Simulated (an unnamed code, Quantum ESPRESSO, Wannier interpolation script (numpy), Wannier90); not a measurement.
# Berry curvature and Hall response of CoO, part 4 of 4

Wanted: a Wannier model of CoO with spin–orbit coupling, checked against the run, and its Hall response.

Quantum ESPRESSO and Wannier90; PBE, plane waves, spinors with spin–orbit coupling; Wannier interpolation.

So far. Step 9 (Sums over the zone): On the meshes from coarse to fine the spin Hall component z:xy at 200 K reads -416, -417 and -416 (hbar/e) S/cm. The last step changes it by under 1 %, so at the Fermi energy the sum has settled for this model.

### Step 10. Spin Hall conductivity by postw90

Level of this step: PBE plane-wave DFT on spinors with spin-orbit coupling, PseudoDojo norm-conserving fully relativistic potentials; Wannier interpolation, rigid bands, intrinsic parts; majority spin along the axis (Wannier90).

postw90 gives one component by its own formula, as a check of size and sign.

Contents of w.win:

```
(the same file with)
berry = true
berry_task = shc
shc_method = qiao
berry_kmesh = 24 24 24
shc_alpha = 1
shc_beta = 2
shc_gamma = 3
kubo_adpt_smr = false
kubo_smr_fixed_en_width = 0.1
fermi_energy_min = 13.3479
fermi_energy_max = 15.3479
fermi_energy_step = 0.1
```

Run with:

```bash
$ OMP_NUM_THREADS=1 mpirun -n 2 postw90.x w > shc.out
```

Output:

```text
[excerpt: banners, tables of k-points and intermediate centres left out]
                                    SYSTEM
                                    ------
                              Lattice Vectors (Ang)
                    a_1    -1.508000   1.508000   2.107248
                    a_2     1.508000  -1.508000   2.107248
                    a_3     1.508000   1.508000  -2.107248
                   Unit Cell Volume:      19.16806  (Ang^3)
                        Reciprocal-Space Vectors (Ang^-1)
                    b_1     0.000000   2.083284   1.490851
                    b_2     2.083284   0.000000   1.490851
                    b_3     2.083284   2.083284  -0.000000
 *----------------------------------------------------------------------------*
 |   Site       Fractional Coordinate          Cartesian Coordinate (Ang)     |
 +----------------------------------------------------------------------------+
 | co   1   0.00000   0.00000   0.00000   |    0.00000   0.00000   0.00000    |
 | o    1   0.50000   0.50000  -0.00000   |    0.00000   0.00000   2.10725    |
 *----------------------------------------------------------------------------*
 *-------------------------------- POSTW90 -----------------------------------*
 |  Number of Wannier Functions               :                20             |
 |  Number of electrons per state             :                 1             |
 |  Scissor shift applied to conduction bands :             0.000             |
 |  Number of valence bands                   :       not defined             |
 |  Fermi energy     :      21 steps from   13.348 to   15.348 eV             |
 |  Output verbosity (1=low, 5=high)          :                 1             |
 |  Timing Level (1=low, 5=high)              :                 1             |
[... cut ...]
 +----------------------------------------------------------------------------+
 | Completeness relation is fully satisfied [Eq. (B1), PRB 56, 12847 (1997)]  |
 +----------------------------------------------------------------------------+
 |                  b_k Vectors (Ang^-1) and Weights (Ang^2)                  |
 |                  ----------------------------------------                  |
 |            No.         b_k(x)      b_k(y)      b_k(z)        w_b           |
 |            ---        --------------------------------     --------        |
 +----------------------------------------------------------------------------+
 |                           b_k Directions (Ang^-1)                          |
 |                           -----------------------                          |
 |            No.           x           y           z                         |
 |            ---        --------------------------------                     |
 +----------------------------------------------------------------------------+
 Reading restart information from file w.chk :
 written on   at 21:00:59 ... done
 Reading overlaps from w.mmn in get_AA_R
 Reading spin matrices from w.spn in get_SS_R : Created
 Reading spin matrices from w.spn in get_SHC_R : Created
 Reading overlaps from w.mmn in get_SHC_R
 Properties calculated in module  b e r r y
   * Spin Hall Conductivity
     Qiao's SHC (Phys.Rev.B 98.214402)
     Fermi energy scan
 Calculation started
   k-points       wall      diff
 Interpolation grid: 24 24 24
 Using fixed smearing
       fixed smearing width    0.100 eV
 Output data files related to Spin Hall conductivity:
   * w-shc-fermiscan.dat
 All done: postw90 exiting
```

T = 0 K, mesh [24, 24, 24]; the frozen window ends at +1.4 eV, and values beyond are untested. Table of spin Hall conductivity, z:xy by shift of the Fermi energy, zero at the Fermi energy typed for the model:

```csv
shift of the Fermi energy (eV),"spin Hall conductivity, z:xy ((hbar/e) S/cm)"
-1.000,-3.4
-0.900,4.1
-0.800,37.5
-0.700,-33.3
-0.600,-26.2
-0.500,-35.1
-0.400,6.7
-0.300,-50.8
-0.200,-61
-0.100,-146
0.000,-290
0.100,-268
0.200,-18
0.300,-0.3
0.400,2.7
0.500,3.4
0.600,4.9
0.700,7.6
0.800,8.5
0.900,13.2
1.000,14.5
```

The scan is centred on the Fermi energy typed for the model. At zero temperature and on this coarse mesh it is a rough check: at zero shift it gives -290, and the dense sum at 200 K gave -416 for this component. The two also damp close pairs of states differently (0.1 and 0.02 eV), which matters where spin–orbit splittings are that small.

### Step 11. By hand

The volume an atom is 9.58 Å³, and its cube root, d = 2.12 Å, serves as a length scale. One conductance quantum over that length gives (e²/h)/d = 3.874×10⁻⁵ S / 2.12×10⁻⁸ cm = 1827 S/cm. The computed -825 S/cm is -0.45 of that. For a sample with a resistivity of 50 μΩ cm (σ = 2×10⁴ S/cm, a value assumed for the example) the Hall angle would be -825/20000 = -4.1 %.

### Step 12. Outcome

```json
{
  "state": "ferromagnetic",
  "anomalous Hall conductivity at 200 K (yz, zx, xy)": "0, 0, -825 S/cm",
  "anomalous Nernst conductivity at 200 K (yz, zx, xy)": "0, 0, 2.34 A/(m K)",
  "spin Hall conductivity z:xy (spin:current,field) at 200 K": "-416 (hbar/e) S/cm",
  "Wannier functions": "20, miss along the path 8.9 meV r.m.s. near the Fermi energy"
}
```

At 200 K the intrinsic Hall conductivity along the spin axis is -825 S/cm. The spin Hall conductivity z:xy is -416 (hbar/e) S/cm, a sizeable value. Within ±1.0 eV this spin Hall component is largest in size, about -451, with the Fermi energy shifted by 0.05 eV, and it changes sign in that range; away from zero shift the mesh wasn't checked. A shift of the Fermi energy by ±0.1 eV moves the largest component between -893 and -347 S/cm, so doping, disorder or another functional can change it much. The Nernst value follows the slope of the Hall curve: the Mott formula on that slope gives 1.9 A/(m K) against 2.3 from the full integral. The curvature on the map reaches about 108 Å². In the results only the spin Hall component with the spin along the moments is given; where spin–orbit splittings are small, it also hangs on the damping of close pairs (0.02 eV here). Only the intrinsic part is computed; wherever there are carriers, scattering adds side-jump and skew parts of either sign. The typed magnetic state was kept; it was not shown to be the lowest, and a real sample may order otherwise. Without a Hubbard U, semilocal functionals describe the d shells of such compounds poorly.

[Logs and program files are shortened in this print: banners, set-up blocks, solver, clock and traceback lines can be left out without a mark of their own.]

[Logs are printed without paths, hosts, clocks, repeated set-up lines and the standing remarks that a program may print on its own settings, such as how far it seeks lower states.]

[Hosts, paths, dates, database ids (printed as entryN), source tags and the programs' standing remarks are cut or masked in the printed files.]

[Where a cell is said to come from a database of computed structures, the database is the Materials Project.]

[Lattice constants of own cells that a recipe calls measured were typed without a cited source.]

[This study's Quantum ESPRESSO runs used version 7.5.]
